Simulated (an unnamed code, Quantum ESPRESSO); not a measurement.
## BeSe: vibrational entropy S against temperature, fitted and tested on a withheld row

The database entry behind the starting cell differs from later determinations by our own check (about 1.3 % short), so it need not match the best structure at ambient conditions.

System: BeSe, 1 Be and 1 Se in the cell, space group F-43m. Cell as run: a = 3.595, b = 3.595, c = 3.595 Å, angles 60.0, 60.0, 60.0°, 2 atoms.

Method: DFT LDA, scalar-relativistic, plane waves, GBRV ultrasoft pseudopotentials (Quantum ESPRESSO 7.5). Settings shared by all rows: cutoff 45 Ry, 8×8×8 k-mesh, fixed occupations, 4×4×4 q-mesh, acoustic sum rule “simple”, DOS mesh 15×15×15. QE GBRV and the unnamed code, PAW differ by 1.6 cm⁻¹ in the root mean square and by 2.7 cm⁻¹ at most, 0.4 % of the highest mode compared (acoustic modes at Γ left out; ph.x's values are those before the sum rule); the two use different potentials, and the cell was not relaxed for the second set. These are harmonic frequencies at zero temperature: anharmonic shifts and linewidths and thermal expansion are left out. The unnamed code's log warns that force constants on this k mesh are to be taken as unconverged, an error that the frequencies of both programs share.

Harmonic thermodynamic functions per atom, summed over the density of states scaled to three modes an atom; melting is ignored.

Computed values, one withheld:

```
temperature (K)  vibrational entropy S (J/mol-atom/K)
              0                                  0.00
             50                                  1.45
            100                                  5.83
            200                                 14.22
            300                                 21.36
            400                                 27.27
            500                                     ?
            600                                 36.38
            700                                 40.01
            800                                 43.19
            900                                 46.02
           1000                                 48.58
```

Q: Fit the rows given and predict the vibrational entropy S at temperature = 500 K.

**Law.** At high temperature the harmonic entropy is S = 3R [ln(T/θ₀) + 1] + b/T², with kθ₀ the geometric mean of ħω, so S − 3R ln T is a straight line in 1/T² (3R = 24.943 J/(mol K), T in K). Only rows from 300 K up are used. In symbols, S − 3R ln T = c0 + c1 (10⁴/T²), with vibrational entropy S in J/mol-atom/K.

**Fit.** Least squares on 7 rows: the means are 0.0371096 for 10⁴/T² and -122.942 for S − 3R ln T; the sums about the means are Sxx = 0.00829651 and Sxy = 0.231292. So c1 = Sxy/Sxx = 27.8782 and c0 = -122.942 − c1 × 0.0371096 = -123.976.

```
temperature (K)    10⁴/T²  S − 3R ln T  computed     fit  computed − fit
            300   0.11111    -120.9117     21.36  21.393          -0.033
            400    0.0625    -122.1775     27.27  27.214           0.056
            600  0.027778    -123.1812     36.38  36.360           0.020
            700  0.020408    -123.3962     40.01  39.999           0.011
            800  0.015625    -123.5469     43.19  43.197          -0.007
            900  0.012346    -123.6549     46.02  46.043          -0.023
           1000      0.01    -123.7229     48.58  48.606          -0.026
```

The intercept is 3R (1 − ln θ₀), so θ₀ = exp(1 − c0/3R) = 392 K, or 272 cm⁻¹.

**Prediction.** At temperature = 500 K, 10⁴/T² = 0.04, the fit gives S − 3R ln T = -122.8609, so the law predicts 32.153 J/mol-atom/K. The computed value is 32.20 J/mol-atom/K, 0.047 above the prediction (0.1 % of it). The row lies between fitted rows, so this is an interpolation.

Measured cost of this study's runs, whether or not they are used above (LDA, BeSe, 2 atoms, k-mesh 8×8×8, cutoff 45 Ry), on shared hosts:

| program | run | q-mesh | hardware | wall time |
| --- | --- | --- | --- | --- |
| Quantum ESPRESSO's pw.x | SCF | – | 2 MPI ranks of Arm Neoverse N1 | 13 s |
| Quantum ESPRESSO's ph.x | phonons by linear response | 4×4×4 | 2 MPI ranks of Arm Neoverse N1 | 57 min |
| Quantum ESPRESSO's matdyn.x | phonon density of states | 4×4×4 | 1 thread of Arm Neoverse N1 | 8.3 s |

Each time is that of one step. Some steps read the files of earlier runs, which need not all be listed here.

[Host names and launcher messages were left out of these logs when they were recorded.]

[Logs are printed without paths, hosts, clocks, repeated set-up lines and the standing remarks that a program may print on its own settings, such as how far it seeks lower states.]

[Hosts, paths, dates, database ids (printed as entryN), source tags and the programs' standing remarks are cut or masked in the printed files.]
